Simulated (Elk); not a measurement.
# Collinear magnetic orders of GdZn with Elk, part 2 of 2

Does GdZn prefer parallel or opposed moments, or none?

Elk 11.2.3 (patched build); PBE with U = 6.00 eV on Gd f; all-electron APW+lo, Dirac cores, scalar-relativistic bands.

So far. Step 2 (Order 1, typed as ferro +): After 40 cycles the largest moment stands at 7.34 μB.

The database entry behind the starting cell differs from later determinations by our own check (about 0.4 % long), so it need not match the best structure at ambient conditions.

## Step 3: Run 2 (antiferro q=(0,0,1/2) +-)

Reversing part of the moments tests the sign of the couplings between them.

This order needs a doubled cell of 4 atoms. Its mesh is chosen so that both cells sample the same points.

Input file elk.in:

```
tasks
  0

xctype
  20

rgkmax
  7.0

nempty
  12

swidth
  0.001837

reducebf
  0.6

epsengy
  1e-05

maxscl
  100

lmaxi
  3

lmaxo
  10

lmaxapw
  10

spinpol
  .true.

sppath
  './'

avec
  6.83702911890 0.00000000000 0.00000000000
  0.00000000000 6.83702911890 0.00000000000
  0.00000000000 0.00000000000 13.67405823779

atoms
  2
  'Gd.in'
  2
  0.0000000000 0.0000000000 0.0000000000   0.000000 0.000000 -0.500000
  0.0000000000 0.0000000000 0.5000000000   0.000000 0.000000 0.500000
  'Zn.in'
  2
  0.5000000000 0.5000000000 0.2500000000   0.000000 0.000000 0.000000
  0.5000000000 0.5000000000 0.7500000000   0.000000 0.000000 0.000000

ngridk
  8 8 4

dft+u
  1 1
  1 3 0.220496 0.000000
```

The run is started by

```sh
$ OMP_NUM_THREADS=8 elk
```

Numbers of over 12 decimals in the logs are rounded to 6 here.

Log:

```text
Warning(linengy): could not find 1 linearisation energies in s.c. loop 7
Warning(linengy): could not find 1 linearisation energies in s.c. loop 10
Warning(linengy): could not find 1 linearisation energies in s.c. loop 11

--- INFO.OUT ---
┌─────────────────────────┐
│ Elk code version 11.2.3 │
└─────────────────────────┘

All units are atomic (Hartree, Bohr, etc.)

┌─────────────────────────────────────────────────┐
│ Ground-state run starting from atomic densities │
└─────────────────────────────────────────────────┘

Lattice vectors :
   6.837029119       0.000000000       0.000000000
   0.000000000       6.837029119       0.000000000
   0.000000000       0.000000000       13.67405824

Species : 1 (Gd)
 parameters loaded from : Gd.in
 name : gadolinium
 nuclear charge    :   -64.00000000
 electronic charge :    64.00000000
 atomic mass :    286649.2145
 muffin-tin radius :    2.800000000
 number of radial points in muffin-tin :   1393
 inner part over the whole radius :   0.9992705866E-02
 number on inner part of muffin-tin    :    998
 approximate nuclear radius :   0.9600684756E-04
 number of mesh points to nuclear radius :    511
 atomic positions (lattice), magnetic fields (Cartesian) :
  1 :   0.00000000  0.00000000  0.00000000    0.00000000  0.00000000 -0.50000000
  2 :   0.00000000  0.00000000  0.50000000    0.00000000  0.00000000  0.50000000

Species : 2 (Zn)
 parameters loaded from : Zn.in
 name : zinc
 nuclear charge    :   -30.00000000
 electronic charge :    30.00000000
 atomic mass :    119233.3130
 muffin-tin radius :    2.400000000
 number of radial points in muffin-tin :    993
 inner part over the whole radius :   0.9843840322E-02
 number on inner part of muffin-tin    :    701
 approximate nuclear radius :   0.7484757725E-04
 number of mesh points to nuclear radius :    337
 atomic positions (lattice), magnetic fields (Cartesian) :
  1 :   0.50000000  0.50000000  0.25000000    0.00000000  0.00000000  0.00000000
  2 :   0.50000000  0.50000000 -0.25000000    0.00000000  0.00000000  0.00000000

Total number of atoms per unit cell :    4
Total muffin-tin volume :    299.7163167
 ratio of muffin-tin to unit cell volume :   0.4688977000

Spin treatment :
 spin-polarised
 global magnetic field (Cartesian) :    0.000000000       0.000000000       0.000000000
 collinear magnetisation in z-direction

Number of Bravais lattice symmetries :   16
Number of crystal symmetries         :   32
Crystal has inversion symmetry
Real symmetric eigensolver will be used

k-point grid :      8     8     4
k-point offset :    0.000000000       0.000000000       0.000000000
k-point set is reduced with full crystal symmetry group
Total number of k-points :       45

Muffin-tin radius times maximum |G+k| :    7.000000000
 using average radius
Maximum |G+k| for APW functions       :    2.692307692
Maximum (1/2)|G+k|²                   :    3.624260355
Maximum |G| for potential and density :    12.00000000
Constant for pseudocharge density :    8
 order of it for each species :   15  15
 order of it for pair densities of each species (exact exchange by exxq0 0: 19) :   11   8
Radial integration step length :    1

G-vector grid sizes :     27    27    54
Number of G-vectors :    18637

Maximum angular momentum used for
 APW functions            :   10
 outer part of muffin-tin :   10
 inner part of muffin-tin :    3

Number of empty states         :     48
Total number of valence states :    170
Total number of core states    :    116

Third-order local-orbitals added for an l without core states : T
Total number of local-orbitals :    112

Exchange-correlation functional :     20     0     0
 Perdew-Burke-Ernzerhof, Phys. Rev. Lett. 77, 3865 (1996)
 gradient requirement :    1
 generalised gradient approximation (GGA)

DFT+U calculation
 fully localised limit (FLL)
 see Phys. Rev. B 52, R5467 (1995)
 species : 1 (Gd), l = 3, U =   0.22049600, J =   0.00000000

Smearing type :    3
 Fermi-Dirac
Smearing width :   0.1837000000E-02
Effective electronic temperature (K) :    580.0787206

Mixing type :    3
 Broyden mixing, J. Phys. A: Math. Gen. 17, L317 (1984)

Kohn-Sham potential initialised from atomic data

┌──────────────────────────────┐
│ Self-consistent loop started │
└──────────────────────────────┘

┌─────────────────┐
│ Loop number : 1 │
└─────────────────┘

Energies :
 Fermi                       :     0.122319
 sum of occupied eigenvalues :     -15968.569299960
 electron kinetic            :      28278.843656073
 core electron kinetic       :      27409.662130616
 Coulomb                     :     -53787.647600741
 Coulomb potential           :     -43331.316193053
 nuclear-nuclear             :     -2523.6944342940
 electron-nuclear            :     -59250.738747671
 Hartree                     :      7986.7855812239
 Madelung                    :     -32121.989504215
 xc potential                :     -915.06772387783
 xc effective B-field        :     -1.057074
 external B-field            :      0.000000
 exchange                    :     -635.08737427712
 correlation                 :     -10.216394087136
 DFT+U                       :      1.544181
 electron entropic           :    -0.60184337485290E-02
 total energy                :     -26152.569550523
 (external B-field energy excluded from total)

Density of states at Fermi energy :    499.8194258
 (states/Hartree/unit cell)

Estimated indirect band gap :   0.6459300243E-04
 from k-point 13 to k-point 45
Estimated direct band gap   :   0.7714167521E-03
 at k-point 40

Charges :
 core                        :    116.0000000
 valence                     :    72.00000000
 interstitial                :    5.733519239
 muffin-tins (core leakage)
  species : 1 (Gd)
   atom 1                    :    62.48880517     (  0.9827353303E-05)
   atom 2                    :    62.48880517     (  0.9827353303E-05)
  species : 2 (Zn)
   atom 1                    :    28.64443521     (  0.8487398373E-04)
   atom 2                    :    28.64443521     (  0.8487398373E-04)
 total in muffin-tins        :    182.2664808
 total calculated charge     :    187.9998093
 total charge                :    188.0000000
 error                       :   0.1907372518E-03

Moments :
 interstitial                :   0.6703513586E-16
 muffin-tins
  species : 1 (Gd)
   atom 1                    :    6.268893852
   atom 2                    :   -6.268893852
  species : 2 (Zn)
   atom 1                    :   0.4293906682E-23
   atom 2                    :   0.4293906682E-23
 total in muffin-tins        :   0.8587813365E-23
 total moment                :   0.6703514445E-16

[... earlier loops left out ...]

┌──────────────────┐
│ Loop number : 40 │
└──────────────────┘

Energies :
 Fermi                       :     0.237175
 sum of occupied eigenvalues :     -15956.935709781
 electron kinetic            :      28259.155296326
 core electron kinetic       :      27410.706371857
 Coulomb                     :     -53769.970075968
 Coulomb potential           :     -43375.244616305
 nuclear-nuclear             :     -2523.6944342940
 electron-nuclear            :     -59171.452600340
 Hartree                     :      7925.1769586654
 Madelung                    :     -32082.347767816
 xc potential                :     -839.44205628875
 xc effective B-field        :     -1.404333
 external B-field            :      0.000000
 exchange                    :     -633.87330414318
 correlation                 :     -10.184106855614
 DFT+U                       :      1.529405
 electron entropic           :    -0.13124152766114E-02
 total energy                :     -26153.344097594
 (external B-field energy excluded from total)

Density of states at Fermi energy :    120.6026894
 (states/Hartree/unit cell)

Estimated indirect band gap :   0.3889852878E-03
 from k-point 38 to k-point 21
Estimated direct band gap   :   0.5008388017E-02
 at k-point 38

Charges :
 core                        :    116.0000000
 valence                     :    72.00000000
 interstitial                :    6.214782965
 muffin-tins (core leakage)
  species : 1 (Gd)
   atom 1                    :    61.99166450     (  0.9653687293E-05)
   atom 2                    :    61.99166450     (  0.9653687293E-05)
  species : 2 (Zn)
   atom 1                    :    28.90094401     (  0.8008871468E-04)
   atom 2                    :    28.90094401     (  0.8008871468E-04)
 total in muffin-tins        :    181.7852170
 total calculated charge     :    187.9998205
 total charge                :    188.0000000
 error                       :   0.1794963072E-03

Moments :
 interstitial                :   0.2266158611E-15
 muffin-tins
  species : 1 (Gd)
   atom 1                    :   -7.292568028
   atom 2                    :    7.292568028
  species : 2 (Zn)
   atom 1                    :  -0.8762737575E-22
   atom 2                    :  -0.8762737575E-22
 total in muffin-tins        :  -0.1776357015E-14
 total moment                :  -0.1549741154E-14

┌──────────────────────────────┐
│ Self-consistent loop stopped │
└──────────────────────────────┘

Wrote STATE.OUT
```

Elapsed: 41 min, on 8 threads of Intel Xeon at 2.70GHz, shared host; peak memory 1.7 GiB; 5 h of CPU time.

Spin moment in the muffin-tin sphere by atom:

```tsv
atom	spin moment in the muffin-tin sphere (μB)
Gd1	-7.29
Gd2	7.29
Zn3	0.00
Zn4	0.00
```

This step gave:

```
density of states at the Fermi level : 4.432 states/eV/cell
moment between the spheres           : 0 μB
magnetization                        : 0 μB
final state                          : antiferromagnetic
```

The seeded moments ended reversed as a whole, which leaves the pattern as it was.

It lies 33.2 meV a seeded atom over the first start, and its largest moment is 7.29 μB against 7.34 μB.

## Step 4: Run 3 (no spin polarisation)

This run holds no moments, which gives a state to set the others against.

Input file elk.in:

```
tasks
  0

xctype
  20

rgkmax
  7.0

nempty
  12

swidth
  0.001837

epsengy
  1e-05

maxscl
  100

lmaxi
  3

lmaxo
  10

lmaxapw
  10

sppath
  './'

avec
  6.83702911890 0.00000000000 0.00000000000
  0.00000000000 6.83702911890 0.00000000000
  0.00000000000 0.00000000000 6.83702911890

atoms
  2
  'Gd.in'
  1
  0.0000000000 0.0000000000 0.0000000000   0.000000 0.000000 0.000000
  'Zn.in'
  1
  0.5000000000 0.5000000000 0.5000000000   0.000000 0.000000 0.000000

ngridk
  8 8 8

dft+u
  1 1
  1 3 0.220496 0.000000
```

The run is started by

```sh
$ OMP_NUM_THREADS=8 elk
```

Log:

```text
┌─────────────────────────┐
│ Elk code version 11.2.3 │
└─────────────────────────┘

All units are atomic (Hartree, Bohr, etc.)

┌─────────────────────────────────────────────────┐
│ Ground-state run starting from atomic densities │
└─────────────────────────────────────────────────┘

Lattice vectors :
   6.837029119       0.000000000       0.000000000
   0.000000000       6.837029119       0.000000000
   0.000000000       0.000000000       6.837029119

Species : 1 (Gd)
 muffin-tin radius :    2.800000000
[...]
Charges :
 core                        :    58.00000000
 valence                     :    36.00000000
 interstitial                :    2.835054109
 muffin-tins (core leakage)
  species : 1 (Gd)
   atom 1                    :    62.25982262     (  0.1195498863E-04)
  species : 2 (Zn)
   atom 1                    :    28.90512327     (  0.8014720259E-04)
 total in muffin-tins        :    91.16494589
 total calculated charge     :    93.99990983
 total charge                :    94.00000000
 error                       :   0.9017086870E-04

┌──────────────────────────────┐
│ Self-consistent loop stopped │
└──────────────────────────────┘

Wrote STATE.OUT

[key lines of the parts left out:]
total energy                :     -13076.360868892
```

Wall time 1.7 min (8 threads); peak memory 0.66 GiB; 10 min of CPU time.

Read from the output:

* density of states at the Fermi level: 1.628 states/eV/cell
* final state: non-magnetic (no spin polarisation)

It lies 8501 meV a seeded atom over the first start.

## Step 5: Energies of the orders

These are free energies at a smearing of 0.05 eV, so its entropy term is in the differences. They are divided by the number of seeded atoms, so that cells of unlike size compare. Wavevectors q in the names are fractions of the reciprocal vectors of the first run's cell.

Orders:

```tsv
start	final state	typed order kept	energy over the lowest (meV a seeded atom)	largest sphere moment (μB)	net moment (μB a primitive cell)	DOS at the Fermi level (states/eV a primitive cell)	mesh matched	CPU time (s)
ferro +	ferromagnetic	yes	0	7.342	7.74	1.749	yes	2936
antiferro q=(0,0,1/2) +-	antiferromagnetic	yes	33.21	7.293	0	2.216	yes	17846
no spin polarisation	non-magnetic	-	8501	0	0	1.628	yes	617.2
```

## Step 6: Summary of results

```json
{
 "lowest state found": "ferromagnetic (typed ferro +)",
 "largest site moment": "7.34 μB",
 "next state": "antiferromagnetic, 33.2 meV a seeded atom higher",
 "run without spin seeds, over the lowest": "8501 meV a seeded atom"
}
```

The lowest state found is ferromagnetic, reached from the start ferro +, with moments up to 7.34 μB. The next state costs 33 meV a seeded atom. Under a U a spinless open shell is left with part-filled orbitals, which the U penalises, so its energy is no clean measure of what the moments gain. This is the lowest of 3 finished starts, no proof of the ground state. The f shell is half filled, so the spin-only picture is fair. A linearisation energy was not found in some loops, which can move the energies.

[Logs and program files are shortened in this print: banners, set-up blocks, solver, clock and traceback lines can be left out without a mark of their own.]

[Logs are printed without paths, hosts, clocks, repeated set-up lines and the standing remarks that a program may print on its own settings, such as how far it seeks lower states.]

[Hosts, paths, dates, database ids (printed as entryN), source tags and the programs' standing remarks are cut or masked in the printed files.]

[Where a cell is said to come from a database of computed structures, the database is the Materials Project.]
